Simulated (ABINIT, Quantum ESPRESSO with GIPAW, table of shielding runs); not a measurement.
# NMR shieldings of CaF2 (Fluorite) in space group Fm-3m by two methods, part 2 of 2

Aim: the absolute shielding of each site of CaF2 (Fluorite) in space group Fm-3m by linear response (GIPAW) and by the converse method, at several levels.

ABINIT 10.8.3 and Quantum ESPRESSO with GIPAW.

So far: The starting structure; GIPAW: ground state; GIPAW: response.

## 4. Converse method: dipole on Ca1; PBE, zora 0, 22 Ha, 4×4×4 (4 shifts)

Level of this step: DFT, PBE, plane-wave PAW (JTH 2.0), scalar-relativistic datasets, non-relativistic dipole terms (zora 0), shielding from the orbital moment that a nuclear dipole induces (ABINIT).

A nuclear dipole of one atomic unit is put on one atom. The ground state with the dipole is followed by the k-derivatives of the wave functions, and the induced orbital moment, with its sign turned, is the shielding tensor applied to the dipole's direction; the site's symmetry gives the rest. The dipole breaks time reversal, so the whole zone is sampled. JTH 2.0 datasets hold the cores' Lamb term.

Contents of run.abi:

```
ndtset 2
acell 3*1.0 Angstrom
rprim
  0.00000000 2.73100000 2.73100000
  2.73100000 0.00000000 2.73100000
  2.73100000 2.73100000 0.00000000
natom 3
ntypat 2
znucl 20 9
typat 1 2 2
xred
  0.00000000 0.00000000 0.00000000
  0.75000000 0.75000000 0.75000000
  0.25000000 0.25000000 0.25000000
pseudos "Ca_PBE_JTH.xml, F_PBE_JTH.xml"
ecut 22
pawecutdg 44
pawovlp -1
kptopt 3
ngkpt 4 4 4
nshiftk 4
shiftk 0.5 0.5 0.5  0.5 0 0  0 0.5 0  0 0 0.5
nband 12
occopt 1
nsym 1
symmorphi 0
istwfk *1
chkprim 0
chksymbreak 0
chksymtnons 0
optforces 0
optstress 0
pawcpxocc 2
usexcnhat 0
paral_atom 0
paral_kgb 0
prtden 0
prteig 0
prtebands 0
prtgsr 0
natnd 1
iatnd 1
atndlist 1 0 0
tolvrs1 1d-11
nstep1 50
rfddk2 1
rfdir2 1 1 1
iscf2 -3
getwfk2 -1
orbmag2 2
tolwfr2 1d-18
nstep2 30
prtwf2 0
```

Started as:

```sh
$ abinit run.abi > log
```

Numbers of over 12 decimals in the logs are rounded to 6 here.

The program printed:

```text
DATASET    1 : space group P1 (#  1); Bravais aP (primitive triclinic)
[...]
Values of the parameters that define the memory need for DATASET  1.
     intxc =       0    ionmov =       0      iscf =      17    lmnmax =      18
     lnmax =       6     mgfft =      32  mpssoang =       3    mqgrid =    3001
     natom =       3  nloc_mem =       2    nspden =       1   nspinor =       1
    nsppol =       1      nsym =       1    n1xccc =       1    ntypat =       2
    occopt =       1   xclevel =       2
       mpw =        1366          nfft =       32768          nkpt =         256
 PAW method is used; the additional fine FFT grid is defined by:
   mgfftf=        45    nfftf =     91125
[...]
DATASET    2 : space group P1 (#  1); Bravais aP (primitive triclinic)
[...]
Values of the parameters that define the memory need for DATASET  2 (RF).
     intxc =       0      iscf =      -3    lmnmax =      18     lnmax =       6
     mgfft =      32  mpssoang =       3    mqgrid =    3001     natom =       3
  nloc_mem =       2    nspden =       1   nspinor =       1    nsppol =       1
      nsym =       1    n1xccc =       1    ntypat =       2    occopt =       1
   xclevel =       2
      nfft =       32768          nkpt =         256
[...]
acell      1.8897261259E+00  1.8897261259E+00  1.8897261259E+00 Bohr
              amu      4.00780000E+01  1.89984032E+01
         atndlist      1.0000000000E+00  0.0000000000E+00  0.0000000000E+00
[...]
ecut      2.20000000E+01 Hartree
           getwfk1          0
           getwfk2         -1
            iatnd        1    0    0
             iscf1         17
             iscf2         -3
              ixc     -101130
           jdtset        1    2
     [kpt list left out]
           kptopt           3
         kptrlatt        4   -4    4     -4    4    4     -4   -4    4
[...]
natnd           1
            natom           3
            nband          12
           ndtset           2
            ngfft          32      32      32
          ngfftdg          45      45      45
             nkpt         256
            nstep1         50
            nstep2         30
             nsym           1
           ntypat           2
        nucdipmom      1.0000000000E+00  0.0000000000E+00  0.0000000000E+00
[...]
occ      2.000000  2.000000  2.000000  2.000000  2.000000  2.000000
[...]
optforces           0
        optstress           0
           orbmag1          0
           orbmag2          2
        pawcpxocc           2
        pawecutdg      4.40000000E+01 Hartree
          pawovlp     -1.0000000000E+00
[...]
rfddk1          0
            rfddk2          1
            rprim      0.0000000000E+00  2.7310000000E+00  2.7310000000E+00
[...]
shiftk      5.00000000E-01  5.00000000E-01  5.00000000E-01
          spgroup           1
        symmorphi           0
           tolvrs1     1.00000000E-11
           tolvrs2     0.00000000E+00
           tolwfr1     0.00000000E+00
           tolwfr2     1.00000000E-18
            typat      1  2  2
        usexcnhat           0
           useylm           1
     [wtk list left out]
[...]
xred      0.0000000000E+00  0.0000000000E+00  0.0000000000E+00
[...]
znucl       20.00000    9.00000
[...]
dimensions: {natom: 3, nkpt: 256, mband: 12, nsppol: 1, nspinor: 1, nspden: 1, mpw: 1366, }
cutoff_energies: {ecut:  22.0, pawecutdg:  44.0, }
electrons: {nelect:   2.40000000E+01, charge:   0.00000000E+00, occopt:   1.00000000E+00, tsmear:   1.00000000E-02, }
[...]
Unit cell volume ucvol=  2.7491073E+02 bohr^3
[...]
Coarse grid specifications (used for wave-functions):
[...]
Fine grid specifications (used for densities):
[...]
6.63721049E+02                                ecore*ucvol(ha*bohr**3)
[...]
solver: {iscf: 17, nstep: 50, nline: 4, wfoptalg: 10, }
tolerances: {tolvrs: 1.00E-11, }
[...]
ETOT  1  -86.081555191435    -8.608E+01 7.145E-01 1.916E+01
 ETOT  2  -86.097008342225    -1.545E-02 1.047E-04 9.825E+00
 ETOT  3  -86.089743363764     7.265E-03 2.663E-04 6.926E-01
 ETOT  4  -86.090715939153    -9.726E-04 7.686E-06 3.820E-02
 ETOT  5  -86.090976807268    -2.609E-04 2.286E-06 5.599E-03
 ETOT  6  -86.091066243974    -8.944E-05 1.388E-07 3.351E-04
 ETOT  7  -86.091079317056    -1.307E-05 1.965E-08 5.251E-05
 ETOT  8  -86.091080628343    -1.311E-06 6.253E-09 3.807E-06
 ETOT  9  -86.091080641440    -1.310E-08 1.201E-09 8.949E-07
 ETOT 10  -86.091080644413    -2.972E-09 5.563E-11 1.351E-07
 ETOT 11  -86.091080644749    -3.363E-10 8.134E-11 4.228E-08
 ETOT 12  -86.091080644746     3.297E-12 1.270E-11 6.140E-09
 ETOT 13  -86.091080644754    -8.328E-12 3.136E-12 2.308E-09
 ETOT 14  -86.091080644753     1.037E-12 6.100E-13 4.464E-10
 ETOT 15  -86.091080644753    -1.421E-13 1.682E-13 5.115E-11
 ETOT 16  -86.091080644753     1.847E-13 2.558E-14 3.549E-12

[...]
f-sum rule ratio=    8.7439467827E-01
 Expectation of eigenvalue derivatives (hartree) for nkpt= 256  k points:
  (in case of degenerate eigenvalues, averaged derivative)
 [levels by k-point left out]

 Nine components of 2nd-order total energy (hartree) are
 1,2,3: 0th-order hamiltonian combined with 1st-order wavefunctions
     kin0=   3.92862080E+01 eigvalue=   4.54737456E+00  local=  -2.09209352E+01  nclr dpl0=  -1.52694602E-08
 4,5,6: 1st-order hamiltonian combined with 1st and 0th-order wfs
     kin1=  -4.66582675E+01  Hartree=   0.00000000E+00     xc=   0.00000000E+00  nclr dpl1=  -3.21159914E-10
 7,8,9: eventually, occupation + non-local contributions
    edocc=   0.00000000E+00     enl0=   8.89219900E-01   enl1=  -2.74080284E+00
 10: eventually, PAW "on-site" Hxc contribution: epaw1=   0.00000000E+00
 1-10 gives the relaxation energy (to be shifted if some occ is /=2.0)
   erelax=  -2.55972031E+01
 11 Contribution from 1st-order change of wavefunctions overlap
 eovl1 =  -8.97667911E-01
  No Ewald or frozen-wf contrib.: the relaxation energy is the total one
 2DEtotal=   -0.2559720306E+02 Ha. Also 2DEtotal=   -0.696535379281E+03 eV
    (  non-var. 2DEtotal :   -2.5597203061E+01 Ha)
[...]
symkpt : not enough symmetry to change the number of k points.

 Initialisation of the first-order wave-functions :
  ireadwf=   0
[...]
solver: {iscf: -3, nstep: 30, nline: 4, wfoptalg: 10, }
tolerances: {tolwfr: 1.00E-18, }
[...]
ETOT  6  -25.597203059536     -4.903E-13 3.584E-15 0.000E+00
 ETOT  7  -25.597203059536     -9.237E-14 3.323E-17 0.000E+00
 ETOT  8  -25.597203059536     -6.040E-14 9.982E-19 0.000E+00

 At SCF step    8   max residual=  9.98E-19 < tolwfr=  1.00E-18 =>converged.
[...]
----iterations are completed or convergence reached----
[...]
f-sum rule ratio=    8.7439467825E-01
 Expectation of eigenvalue derivatives (hartree) for nkpt= 256  k points:
  (in case of degenerate eigenvalues, averaged derivative)
 [levels by k-point left out]

 Nine components of 2nd-order total energy (hartree) are
 1,2,3: 0th-order hamiltonian combined with 1st-order wavefunctions
     kin0=   3.92862080E+01 eigvalue=   4.54737456E+00  local=  -2.09209352E+01  nclr dpl0=  -1.52694601E-08
 4,5,6: 1st-order hamiltonian combined with 1st and 0th-order wfs
     kin1=  -4.66582675E+01  Hartree=   0.00000000E+00     xc=   0.00000000E+00  nclr dpl1=  -3.21160158E-10
 7,8,9: eventually, occupation + non-local contributions
    edocc=   0.00000000E+00     enl0=   8.89219900E-01   enl1=  -2.74080284E+00
 10: eventually, PAW "on-site" Hxc contribution: epaw1=   0.00000000E+00
 1-10 gives the relaxation energy (to be shifted if some occ is /=2.0)
   erelax=  -2.55972031E+01
 11 Contribution from 1st-order change of wavefunctions overlap
 eovl1 =  -8.97667911E-01
  No Ewald or frozen-wf contrib.: the relaxation energy is the total one
 2DEtotal=   -0.2559720306E+02 Ha. Also 2DEtotal=   -0.696535379270E+03 eV
    (  non-var. 2DEtotal :   -2.5597203061E+01 Ha)
[...]
symkpt : not enough symmetry to change the number of k points.

 Initialisation of the first-order wave-functions :
  ireadwf=   0
[...]
solver: {iscf: -3, nstep: 30, nline: 4, wfoptalg: 10, }
tolerances: {tolwfr: 1.00E-18, }
[...]
ETOT  2  -25.597179298726     -2.035E-02 8.596E-05 0.000E+00
 ETOT  3  -25.597203006219     -2.371E-05 1.851E-07 0.000E+00
 ETOT  4  -25.597203059894     -5.367E-08 2.813E-10 0.000E+00
 ETOT  5  -25.597203060041     -1.472E-10 2.099E-12 0.000E+00
 ETOT  6  -25.597203060042     -4.405E-13 3.584E-15 0.000E+00
 ETOT  7  -25.597203060042     -3.553E-14 3.323E-17 0.000E+00
 ETOT  8  -25.597203060042      4.974E-14 9.982E-19 0.000E+00

 At SCF step    8   max residual=  9.98E-19 < tolwfr=  1.00E-18 =>converged.
[...]
----iterations are completed or convergence reached----
[...]
f-sum rule ratio=    8.7439467827E-01
 Expectation of eigenvalue derivatives (hartree) for nkpt= 256  k points:
  (in case of degenerate eigenvalues, averaged derivative)
 [levels by k-point left out]

 Nine components of 2nd-order total energy (hartree) are
 1,2,3: 0th-order hamiltonian combined with 1st-order wavefunctions
     kin0=   3.92862080E+01 eigvalue=   4.54737456E+00  local=  -2.09209352E+01  nclr dpl0=  -1.52694601E-08
 4,5,6: 1st-order hamiltonian combined with 1st and 0th-order wfs
     kin1=  -4.66582675E+01  Hartree=   0.00000000E+00     xc=   0.00000000E+00  nclr dpl1=  -3.21160186E-10
 7,8,9: eventually, occupation + non-local contributions
    edocc=   0.00000000E+00     enl0=   8.89219900E-01   enl1=  -2.74080284E+00
 10: eventually, PAW "on-site" Hxc contribution: epaw1=   0.00000000E+00
 1-10 gives the relaxation energy (to be shifted if some occ is /=2.0)
   erelax=  -2.55972031E+01
 11 Contribution from 1st-order change of wavefunctions overlap
 eovl1 =  -8.97667911E-01
  No Ewald or frozen-wf contrib.: the relaxation energy is the total one
 2DEtotal=   -0.2559720306E+02 Ha. Also 2DEtotal=   -0.696535379284E+03 eV
    (  non-var. 2DEtotal :   -2.5597203061E+01 Ha)
[...]
Orbital magnetic moment computed with DFPT derivative wavefunctions

 Orbital magnetic moment, Cartesian directions :
 -1.13388417E-03  8.56407896E-10 -6.80824848E-11

 Chern vector, Cartesian directions :
  1.31476570E-08 -4.73466689E-12  1.57759349E-12

 Orbital magnetic moment, term-by-term breakdown :
     rho(1) CC :  -1.13352055E-03  7.81983774E-10 -2.24817353E-10
    rho(1) VV1 :   3.02311871E-04 -4.04514388E-11  8.89780726E-12
    rho(1) VV2 :   5.10851739E-06  2.95711776E-11 -3.25726012E-11
     rho(0) NL :   3.21841513E-04 -5.30261168E-11 -1.58942280E-10
   <L_R> terms :   6.65165400E-04  1.38333064E-10  3.39353846E-10
 <A0.An> terms :  -2.97348228E-05 -2.56407466E-15 -1.90382305E-15
    Lamb terms :  -1.26505609E-03  0.00000000E+00  0.00000000E+00
 Chern vector, term-by-term breakdown :
  Ch CC :   1.38272118E-06 -4.76825026E-12  1.58917594E-12
 Ch vv1 :  -1.36957352E-06  3.35770291E-14 -1.15759766E-14
 Ch vv2 :  -6.31971282E-18  6.34467740E-18 -6.46963683E-18
[...]
---- first-order wavefunction calculations are completed ----

 respfn : d/dk was computed, but no 2DTE, so no DDB output.

== END DATASET(S) ==

[key lines of the parts left out:]
Total energy DC (eV): -2.39581746018841E+04
```

Along the dipole the shielding is 1133.9 ppm. The Chern vector, which should vanish, has length 1.3e-08.

## 5. Converse method: dipole on Ca1; PBE, zora 0, 22 Ha, 3×3×3 (4 shifts)

Against the first converse run the mesh is changed, to see how fast the orbital moment converges.

Changes to run.abi since step 4:

```diff
@@ -19,3 +19,3 @@
 kptopt 3
-ngkpt 4 4 4
+ngkpt 3 3 3
 nshiftk 4
```

Started as:

```sh
$ abinit run.abi > log
```

The program printed:

```text
[... set-up and SCF cycles left out ...]

 Orbital magnetic moment computed with DFPT derivative wavefunctions

 Orbital magnetic moment, Cartesian directions :
 -1.13393177E-03 -6.15248332E-10 -5.42321283E-10

 Chern vector, Cartesian directions :
  1.20994661E-08  2.61000730E-12 -7.44529098E-14

 Orbital magnetic moment, term-by-term breakdown :
     rho(1) CC :  -1.13239169E-03  4.98513210E-12 -6.19994467E-11
    rho(1) VV1 :   3.01157890E-04  3.75358412E-11 -4.43127403E-11
    rho(1) VV2 :   5.10853398E-06  3.62831111E-12  8.58609009E-13
     rho(0) NL :   3.21820100E-04 -3.97675019E-10 -1.86436959E-10
   <L_R> terms :   6.65164293E-04 -2.63716977E-10 -2.50436110E-10
 <A0.An> terms :  -2.97348070E-05 -5.62006385E-15  5.36401900E-15
    Lamb terms :  -1.26505609E-03  0.00000000E+00  0.00000000E+00
 Chern vector, term-by-term breakdown :
  Ch CC :   1.38178981E-06  2.88782519E-12 -1.04284628E-13
 Ch vv1 :  -1.36969034E-06 -2.77817947E-13  2.98317224E-14
 Ch vv2 :  -1.43995601E-20  6.04526069E-20 -3.66102636E-21
[...]
---- first-order wavefunction calculations are completed ----

 respfn : d/dk was computed, but no 2DTE, so no DDB output.

== END DATASET(S) ==
```

Along the dipole the shielding is 1133.9 ppm. The Chern vector, which should vanish, has length 1.2e-08.

## 6. Converse method: dipole on Ca1; LDA, zora 0, 22 Ha, 3×3×3 (4 shifts)

Against the PBE run at zora 0 on the same mesh, the functional is changed.

Changes to run.abi since step 5:

```diff
@@ -14,3 +14,3 @@
   0.25000000 0.25000000 0.25000000
-pseudos "Ca_PBE_JTH.xml, F_PBE_JTH.xml"
+pseudos "Ca_LDA_JTH.xml, F_LDA_JTH.xml"
 ecut 22
```

Started as:

```sh
$ abinit run.abi > log
```

The program printed:

```text
[... set-up and SCF cycles left out ...]

 Orbital magnetic moment computed with DFPT derivative wavefunctions

 Orbital magnetic moment, Cartesian directions :
 -1.10677391E-03 -8.94043860E-10 -7.36384485E-10

 Chern vector, Cartesian directions :
  1.11331338E-08  3.36273794E-12  2.96564497E-12

 Orbital magnetic moment, term-by-term breakdown :
     rho(1) CC :  -1.14410155E-03 -5.01641404E-10 -3.68670891E-10
    rho(1) VV1 :   3.08594692E-04 -8.53427209E-11  3.78277877E-11
    rho(1) VV2 :   5.39964010E-06 -1.94258031E-11  4.90627219E-12
     rho(0) NL :   3.25674438E-04  2.28041015E-10  1.73022180E-10
   <L_R> terms :   6.91571284E-04 -5.15667091E-10 -5.83474910E-10
 <A0.An> terms :  -3.13619770E-05 -7.85609192E-15  5.07602176E-15
    Lamb terms :  -1.26255043E-03  0.00000000E+00  0.00000000E+00
 Chern vector, term-by-term breakdown :
  Ch CC :   1.44589947E-06  3.00520274E-12  2.90003961E-12
 Ch vv1 :  -1.43476633E-06  3.57535184E-13  6.56053529E-14
 Ch vv2 :  -1.48230766E-20  1.28234089E-20  7.31932998E-21
[...]
---- first-order wavefunction calculations are completed ----

 respfn : d/dk was computed, but no 2DTE, so no DDB output.

== END DATASET(S) ==
```

Along the dipole the shielding is 1106.8 ppm. The Chern vector, which should vanish, has length 1.1e-08.

## 7. All levels side by side

The runs with the dipole on the other atom differ from those above in iatnd alone.

| level | dipole on | shielding along it (ppm) | Chern vector |
| --- | --- | --- | --- |
| PBE, zora 0, 22 Ha, 4×4×4 (4 shifts) | Ca1 | 1133.9 | 1.3e-08 |
| PBE, zora 0, 22 Ha, 4×4×4 (4 shifts) | F2 | 211.2 | 1.2e-08 |
| PBE, zora 0, 22 Ha, 3×3×3 (4 shifts) | Ca1 | 1133.9 | 1.2e-08 |
| PBE, zora 0, 22 Ha, 3×3×3 (4 shifts) | F2 | 211.7 | 2.3e-08 |
| LDA, zora 0, 22 Ha, 3×3×3 (4 shifts) | Ca1 | 1106.8 | 1.1e-08 |
| LDA, zora 0, 22 Ha, 3×3×3 (4 shifts) | F2 | 189.0 | 2.9e-08 |

Isotropic shieldings in ppm, all without the macroscopic shape term. Core time is summed over the runs of a row, on shared hosts.

| method | functional | relativity | cutoff | mesh | core time | σ Ca1 | σ F2 |
| --- | --- | --- | --- | --- | --- | --- | --- |
| GIPAW | PBE | scalar | 55 Ry | 8×8×8 | 8.2 min | 1137.2 | 212.3 |
| converse | PBE | zora 0 | 22 Ha | 4×4×4, 4 shifts | – | 1133.9 | 211.2 |
| converse | PBE | zora 0 | 22 Ha | 3×3×3, 4 shifts | – | 1133.9 | 211.7 |
| converse | LDA | zora 0 | 22 Ha | 3×3×3, 4 shifts | – | 1106.8 | 189.0 |

## 8. Summary of results

- σ_iso of 43Ca (Ca1), GIPAW: 1137.2 ppm
- σ_iso of 43Ca (Ca1), converse, zora 0: 1133.9 ppm
- σ_iso of 19F (F2), GIPAW: 212.3 ppm
- σ_iso of 19F (F2), converse, zora 0: 211.2 ppm

What this shows: Without spin-orbit coupling the converse values lie -3.3 ppm (Ca1) and -1.1 ppm (F2) from GIPAW's. From mesh 3×3×3, 4 shifts to 4×4×4, 4 shifts the converse values move by -0.0 ppm (Ca1) and -0.5 ppm (F2). LDA in place of PBE moves Ca1 by -27.2 ppm and F2 by -22.6 ppm. GIPAW's log counts at most 1 level as not converged, no more than its empty bands; which ones isn't printed. This build of gipaw.x prints that it isn't audited and that its numbers are no references by themselves. GIPAW's mesh and the cutoffs were not varied. Atoms are fixed at the given structure, with no thermal motion. The shape term of a sphere, left out, would add about 8 ppm to every shielding, by GIPAW's valence susceptibility.

[Banner, clock, file and dataset-listing lines were taken out of the logs.]

[Logs are printed without paths, hosts, clocks, repeated set-up lines and the standing remarks that a program may print on its own settings, such as how far it seeks lower states.]

[Hosts, paths, dates, database ids (printed as entryN), source tags and the programs' standing remarks are cut or masked in the printed files.]

[This study's Quantum ESPRESSO runs used a patched development version (8.0dev).]
